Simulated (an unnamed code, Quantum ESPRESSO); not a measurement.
# AgBr (Fm-3m): converging a phonon run

Aim: how the phonons of AgBr (Fm-3m) move with one setting, and at what cost.

Calculated with Quantum ESPRESSO 7.5; DFT PBE, scalar-relativistic, plane waves, PseudoDojo norm-conserving pseudopotentials.

The database entry behind the starting cell differs from later determinations by our own check (about 0.6 % short of the room-temperature cell), so it need not match the best structure at ambient conditions.

### Step 1. The structure

The structure is cubic, space group Fm-3m (No. 225). The conventional cell has a = 5.740 Å, b = 5.740 Å, c = 5.740 Å, α = 90.00°, β = 90.00°, γ = 90.00°. Ag has 6 Br at 2.87 Å nearest. Br has 6 Ag at 2.87 Å nearest. Farther neighbours and most contacts between anions are not listed.

### Step 2. A first look

A cheap run with smearing and empty bands tells whether the crystal has a gap, which decides between fixed occupations and smearing later on.

The input, probe.in:

```
&CONTROL
  calculation = 'scf'
  prefix      = 'x'
  outdir      = './tmp'
  pseudo_dir  = './pseudo'
  tprnfor     = .true.
  tstress     = .true.
  verbosity   = 'high'
/
&SYSTEM
  ibrav       = 2
  celldm(1)   = 10.84759487
  nat         = 2
  ntyp        = 2
  ecutwfc     = 82.0
  occupations = 'smearing'
  smearing    = 'gaussian'
  degauss     = 0.01
/
&ELECTRONS
  conv_thr         = 1.0d-07
  mixing_beta      = 0.7
  electron_maxstep = 100
/
ATOMIC_SPECIES
 Ag    107.8682  Ag.upf
 Br     79.9040  Br.upf
ATOMIC_POSITIONS crystal
 Ag     0.000000000   0.000000000   0.000000000
 Br     0.500000000   0.500000000   0.500000000
K_POINTS automatic
 6 6 6 0 0 0
```

Launch:

```console
> OMP_NUM_THREADS=1 mpirun -n 4 pw.x -nk 4 -in probe.in > probe.out
```

The log of the run:

```text
[banners, grids, parts of the stress and lines that vanish by symmetry left out]
Program PWSCF v.7.5
     bravais-lattice index     =            2
     lattice parameter (alat)  =      10.8476  a.u.
[...]
kinetic-energy cutoff     =      82.0000  Ry
     charge density cutoff     =     328.0000  Ry
     scf convergence threshold =      1.0E-07
[...]
Exchange-correlation= PBE
                           (   1   4   3   4   0   0   0)
[...]
48 Sym. Ops., with inversion, found
[...]
(     0          1          0      )
                  (     0          0          1      )
[...]
(  0.0000000  1.0000000  0.0000000 )
                  (  0.0000000  0.0000000  1.0000000 )
[...]
(     1          0         -1      )
                  (     0          0         -1      )
[...]
(  0.0000000 -1.0000000  0.0000000 )
[...]
(     0          1         -1      )
                  (     0          1          0      )
[...]
( -1.0000000  0.0000000  0.0000000 )
                  (  0.0000000  1.0000000  0.0000000 )
[...]
number of k points=    16  Gaussian smearing, width (Ry)=  0.0100
[...]
End of self-consistent calculation
[...]
the Fermi energy is     8.6087 ev
!    total energy              =    -341.54982946 Ry
[...]
convergence has been achieved in   6 iterations
[...]
atom    1 type  1   force =     0.00000000    0.00000000    0.00000000
     atom    2 type  2   force =     0.00000000    0.00000000    0.00000000
[...]
Total force =     0.000000     Total SCF correction =     0.000000
[...]
total   stress  (Ry/bohr**3)                   (kbar)     P=       22.05
[...]
XML data file, charge density, pseudopotentials, collected wavefunctions

   JOB DONE.
```

Wall time 4.2 s (4 MPI ranks of Arm Neoverse V2, shared host).

Read from the output:

```
volume per atom   : 23.64 Å³
pressure          : 2.205 GPa
gap on the k-mesh : 0.6715 eV
```

A gap of 0.67 eV opens on this mesh, so the crystal is taken as an insulator; the start stands at 2.2 GPa.

### Step 3. Relaxation

The relaxation runs at a cutoff a fifth above that of the response, since stress converges more slowly with the basis than frequencies do. Forces and stress are brought to rest with tight thresholds.

The input, relax.in:

```
&CONTROL
  calculation   = 'vc-relax'
  prefix        = 'x'
  outdir        = './tmp'
  pseudo_dir    = './pseudo'
  tprnfor       = .true.
  tstress       = .true.
  forc_conv_thr = 2.0d-05
  etot_conv_thr = 1.0d-07
  nstep         = 40
/
&SYSTEM
  ibrav       = 2
  celldm(1)   = 10.84759487
  nat         = 2
  ntyp        = 2
  ecutwfc     = 98
  occupations = 'fixed'
  nbnd        = 15
/
&ELECTRONS
  conv_thr         = 1.0d-11
  mixing_beta      = 0.7
  electron_maxstep = 100
/
&IONS
/
&CELL
  press_conv_thr = 0.2
/
ATOMIC_SPECIES
 Ag    107.8682  Ag.upf
 Br     79.9040  Br.upf
ATOMIC_POSITIONS crystal
 Ag     0.000000000   0.000000000   0.000000000
 Br     0.500000000   0.500000000   0.500000000
K_POINTS automatic
 8 8 8 0 0 0
```

Launch:

```console
> OMP_NUM_THREADS=1 mpirun -n 4 pw.x -nk 4 -in relax.in > relax.out
```

The log of the run:

```text
[banners, grids, parts of the stress and lines that vanish by symmetry left out]
[banner, memory and clock lines left out]
Program PWSCF v.7.5

[...]
kinetic-energy cutoff     =      98.0000  Ry
     charge density cutoff     =     392.0000  Ry
     scf convergence threshold =      1.0E-11
[...]
energy convergence thresh.=      1.0E-07
     force convergence thresh. =      2.0E-05
     press convergence thresh. =      2.0E-01
     Exchange-correlation= PBE
                           (   1   4   3   4   0   0   0)
[...]
48 Sym. Ops., with inversion, found
[...]
number of k points=    29
[...]
End of self-consistent calculation
[...]
highest occupied, lowest unoccupied level (ev):     8.2438    8.9161
!    total energy              =    -341.54999068 Ry
[...]
convergence has been achieved in   9 iterations
[...]
atom    1 type  1   force =     0.00000000    0.00000000    0.00000000
     atom    2 type  2   force =    -0.00000000   -0.00000000    0.00000000
     Total force =     0.000000     Total SCF correction =     0.000000
[...]
total   stress  (Ry/bohr**3)                   (kbar)     P=       22.88
[...]
number of bfgs steps    =   0
[...]
CELL_PARAMETERS (alat= 10.84759487)
[...]
ATOMIC_POSITIONS (crystal)
Ag               0.0000000000        0.0000000000        0.0000000000
Br               0.5000000000        0.5000000000        0.5000000000
[...]
New effective cutoffs (rho, wfc):  388.83   97.23
[...]
End of self-consistent calculation
[...]
highest occupied, lowest unoccupied level (ev):     8.0480    8.7230
!    total energy              =    -341.55049850 Ry
[...]
convergence has been achieved in   7 iterations
[...]
atom    1 type  1   force =     0.00000000   -0.00000000    0.00000000
     atom    2 type  2   force =     0.00000000    0.00000000   -0.00000000
     Total force =     0.000000     Total SCF correction =     0.000000
[...]
total   stress  (Ry/bohr**3)                   (kbar)     P=       17.15
[...]
number of bfgs steps    =   1
[...]
CELL_PARAMETERS (alat= 10.84759487)
[...]
ATOMIC_POSITIONS (crystal)
Ag               0.0000000000        0.0000000000       -0.0000000000
Br               0.5000000000        0.5000000000        0.5000000000
[...]
New effective cutoffs (rho, wfc):  385.54   96.41
[...]
End of self-consistent calculation
[...]
highest occupied, lowest unoccupied level (ev):     7.8365    8.5149
!    total energy              =    -341.55089737 Ry
[...]
convergence has been achieved in   8 iterations
[...]
atom    1 type  1   force =     0.00000000    0.00000000    0.00000000
     atom    2 type  2   force =     0.00000000    0.00000000    0.00000000
     Total force =     0.000000     Total SCF correction =     0.000000
[...]
total   stress  (Ry/bohr**3)                   (kbar)     P=       11.24
[...]
number of bfgs steps    =   2
[...]
CELL_PARAMETERS (alat= 10.84759487)
[...]
ATOMIC_POSITIONS (crystal)
[...]
New effective cutoffs (rho, wfc):  380.68   95.19
[...]
End of self-consistent calculation
[...]
highest occupied, lowest unoccupied level (ev):     7.5262    8.2112
!    total energy              =    -341.55120066 Ry
[...]
convergence has been achieved in   8 iterations
[...]
atom    1 type  1   force =    -0.00000000   -0.00000000    0.00000000
     atom    2 type  2   force =     0.00000000    0.00000000   -0.00000000
     Total force =     0.000000     Total SCF correction =     0.000000
[...]
total   stress  (Ry/bohr**3)                   (kbar)     P=        3.12
[...]
number of bfgs steps    =   3
[...]
CELL_PARAMETERS (alat= 10.84759487)
[...]
ATOMIC_POSITIONS (crystal)
[...]
New effective cutoffs (rho, wfc):  378.80   94.72
[...]
End of self-consistent calculation
[...]
highest occupied, lowest unoccupied level (ev):     7.4070    8.0949
!    total energy              =    -341.55122828 Ry
[...]
convergence has been achieved in   8 iterations
[...]
atom    1 type  1   force =    -0.00000000   -0.00000000   -0.00000000
     atom    2 type  2   force =     0.00000000    0.00000000    0.00000000
     Total force =     0.000000     Total SCF correction =     0.000000
[...]
total   stress  (Ry/bohr**3)                   (kbar)     P=        0.17
[...]
number of bfgs steps    =   4
[...]
CELL_PARAMETERS (alat= 10.84759487)
[...]
ATOMIC_POSITIONS (crystal)
[...]
New effective cutoffs (rho, wfc):  378.69   94.69
[...]
End of self-consistent calculation
[...]
highest occupied, lowest unoccupied level (ev):     7.4000    8.0881
!    total energy              =    -341.55122837 Ry
[...]
convergence has been achieved in   5 iterations
[...]
atom    1 type  1   force =    -0.00000000   -0.00000000   -0.00000000
     atom    2 type  2   force =     0.00000000    0.00000000    0.00000000
     Total force =     0.000000     Total SCF correction =     0.000000
[...]
total   stress  (Ry/bohr**3)                   (kbar)     P=        0.00
[...]
bfgs converged in   6 scf cycles and   5 bfgs steps
[...]
End of BFGS Geometry Optimization
     Final enthalpy           =    -341.5512283703 Ry
     File ./tmp/x.bfgs deleted, as requested
[...]
CELL_PARAMETERS (alat= 10.84759487)
[...]
ATOMIC_POSITIONS (crystal)
Ag               0.0000000000        0.0000000000       -0.0000000000
Br               0.5000000000        0.5000000000        0.5000000000
[...]
Final scf calculation at the relaxed structure.
[...]
kinetic-energy cutoff     =      98.0000  Ry
     charge density cutoff     =     392.0000  Ry
     scf convergence threshold =      1.0E-13
[...]
press convergence thresh. =      2.0E-01
     Exchange-correlation= PBE
                           (   1   4   3   4   0   0   0)
[...]
48 Sym. Ops., with inversion, found
[...]
number of k points=    29
[...]
End of self-consistent calculation
[...]
highest occupied, lowest unoccupied level (ev):     7.4000    8.0881
!    total energy              =    -341.55123274 Ry
[...]
convergence has been achieved in  11 iterations
[...]
atom    1 type  1   force =     0.00000000    0.00000000    0.00000000
     atom    2 type  2   force =     0.00000000    0.00000000    0.00000000
     Total force =     0.000000     Total SCF correction =     0.000000
[...]
total   stress  (Ry/bohr**3)                   (kbar)     P=       -0.01
[...]
XML data file, charge density, pseudopotentials, collected wavefunctions
```

The job ended after 69 s (4 MPI ranks; 4.6 min of CPU time).

Relaxation path:

| step | energy less that of the first step (eV) | largest force (eV/Å) | pressure (GPa) | volume (Å³) |
| --- | --- | --- | --- | --- |
| 1 | 0.0000 | 0.0000 | 2.29 | 47.29 |
| 2 | -0.0069 | 0.0000 | 1.71 | 47.84 |
| 3 | -0.0123 | 0.0000 | 1.12 | 48.46 |
| 4 | -0.0165 | 0.0000 | 0.31 | 49.39 |
| 5 | -0.0168 | 0.0000 | 0.02 | 49.75 |
| 6 | -0.0168 | 0.0000 | 0.00 | 49.78 |
| 7 | -0.0169 | 0.0000 | 0.00 | 49.78 |

| conventional cell, symmetrised | before | after | change |
| --- | --- | --- | --- |
| a (Å) | 5.740 | 5.839 | +1.7 % |
| b (Å) | 5.740 | 5.839 | +1.7 % |
| c (Å) | 5.740 | 5.839 | +1.7 % |
| volume (Å³/atom) | 23.64 | 24.89 | +5.3 % |

The relaxed structure:

```
CELL_PARAMETERS angstrom
-2.91965 0.00000 2.91965
0.00000 2.91965 2.91965
-2.91965 2.91965 0.00000
ATOMIC_POSITIONS crystal
Ag 0.00000 0.00000 0.00000
Br 0.50000 0.50000 0.50000
```

The last row of the table of steps is pw.x's closing run on a basis chosen anew for the final cell, so its energy can jump.

This step gave:

```
volume per atom   : 24.89 Å³
pressure          : -0.001 GPa
gap on the k-mesh : 0.6881 eV
```

The volume changes by +5.3 % from the cell with which this run began.

### Step 4. Ground state

Perturbation theory inherits every error of the wavefunctions, so the threshold is set near the limit of the arithmetic. With a gap, occupations are fixed, which also allows the response to an electric field.

The input, scf.in:

```
&CONTROL
  calculation = 'scf'
  prefix      = 'x'
  outdir      = './tmp'
  pseudo_dir  = './pseudo'
  tprnfor     = .true.
  tstress     = .true.
/
&SYSTEM
  ibrav       = 2
  celldm(1)   = 11.03466212
  nat         = 2
  ntyp        = 2
  ecutwfc     = 82.0
  occupations = 'fixed'
  nbnd        = 15
/
&ELECTRONS
  conv_thr         = 1.0d-12
  mixing_beta      = 0.7
  electron_maxstep = 100
/
ATOMIC_SPECIES
 Ag    107.8682  Ag.upf
 Br     79.9040  Br.upf
ATOMIC_POSITIONS crystal
 Ag     0.000000000   0.000000000   0.000000000
 Br     0.500000000   0.500000000   0.500000000
K_POINTS automatic
 8 8 8 0 0 0
```

Launch:

```console
> OMP_NUM_THREADS=1 mpirun -n 4 pw.x -nk 4 -in scf.in > scf.out
```

The log of the run:

```text
[banners, grids, parts of the stress and lines that vanish by symmetry left out]
[banner, memory and clock lines left out]
Program PWSCF v.7.5

[...]
kinetic-energy cutoff     =      82.0000  Ry
     charge density cutoff     =     328.0000  Ry
     scf convergence threshold =      1.0E-12
[...]
Exchange-correlation= PBE
                           (   1   4   3   4   0   0   0)
[...]
48 Sym. Ops., with inversion, found
[...]
number of k points=    29
[...]
End of self-consistent calculation
[...]
highest occupied, lowest unoccupied level (ev):     7.4000    8.0881
!    total energy              =    -341.55116549 Ry
[...]
convergence has been achieved in  11 iterations
[...]
atom    1 type  1   force =     0.00000000    0.00000000    0.00000000
     atom    2 type  2   force =     0.00000000    0.00000000    0.00000000
     Total force =     0.000000     Total SCF correction =     0.000000
[...]
total   stress  (Ry/bohr**3)                   (kbar)     P=       -0.61
[...]
XML data file, charge density, pseudopotentials, collected wavefunctions
```

Elapsed: 10 s, on 4 MPI ranks; 41 s of CPU time.

Read from the output:

```yaml
pressure: -0.061 GPa
```

The cell stands at -0.061 GPa, close enough for phonons.

(Continued in part 2 of 5.)

[Host names and launcher messages were left out of these logs when they were recorded.]

[Logs are printed without paths, hosts, clocks, repeated set-up lines and the standing remarks that a program may print on its own settings, such as how far it seeks lower states.]

[Hosts, paths, dates, database ids (printed as entryN), source tags and the programs' standing remarks are cut or masked in the printed files.]
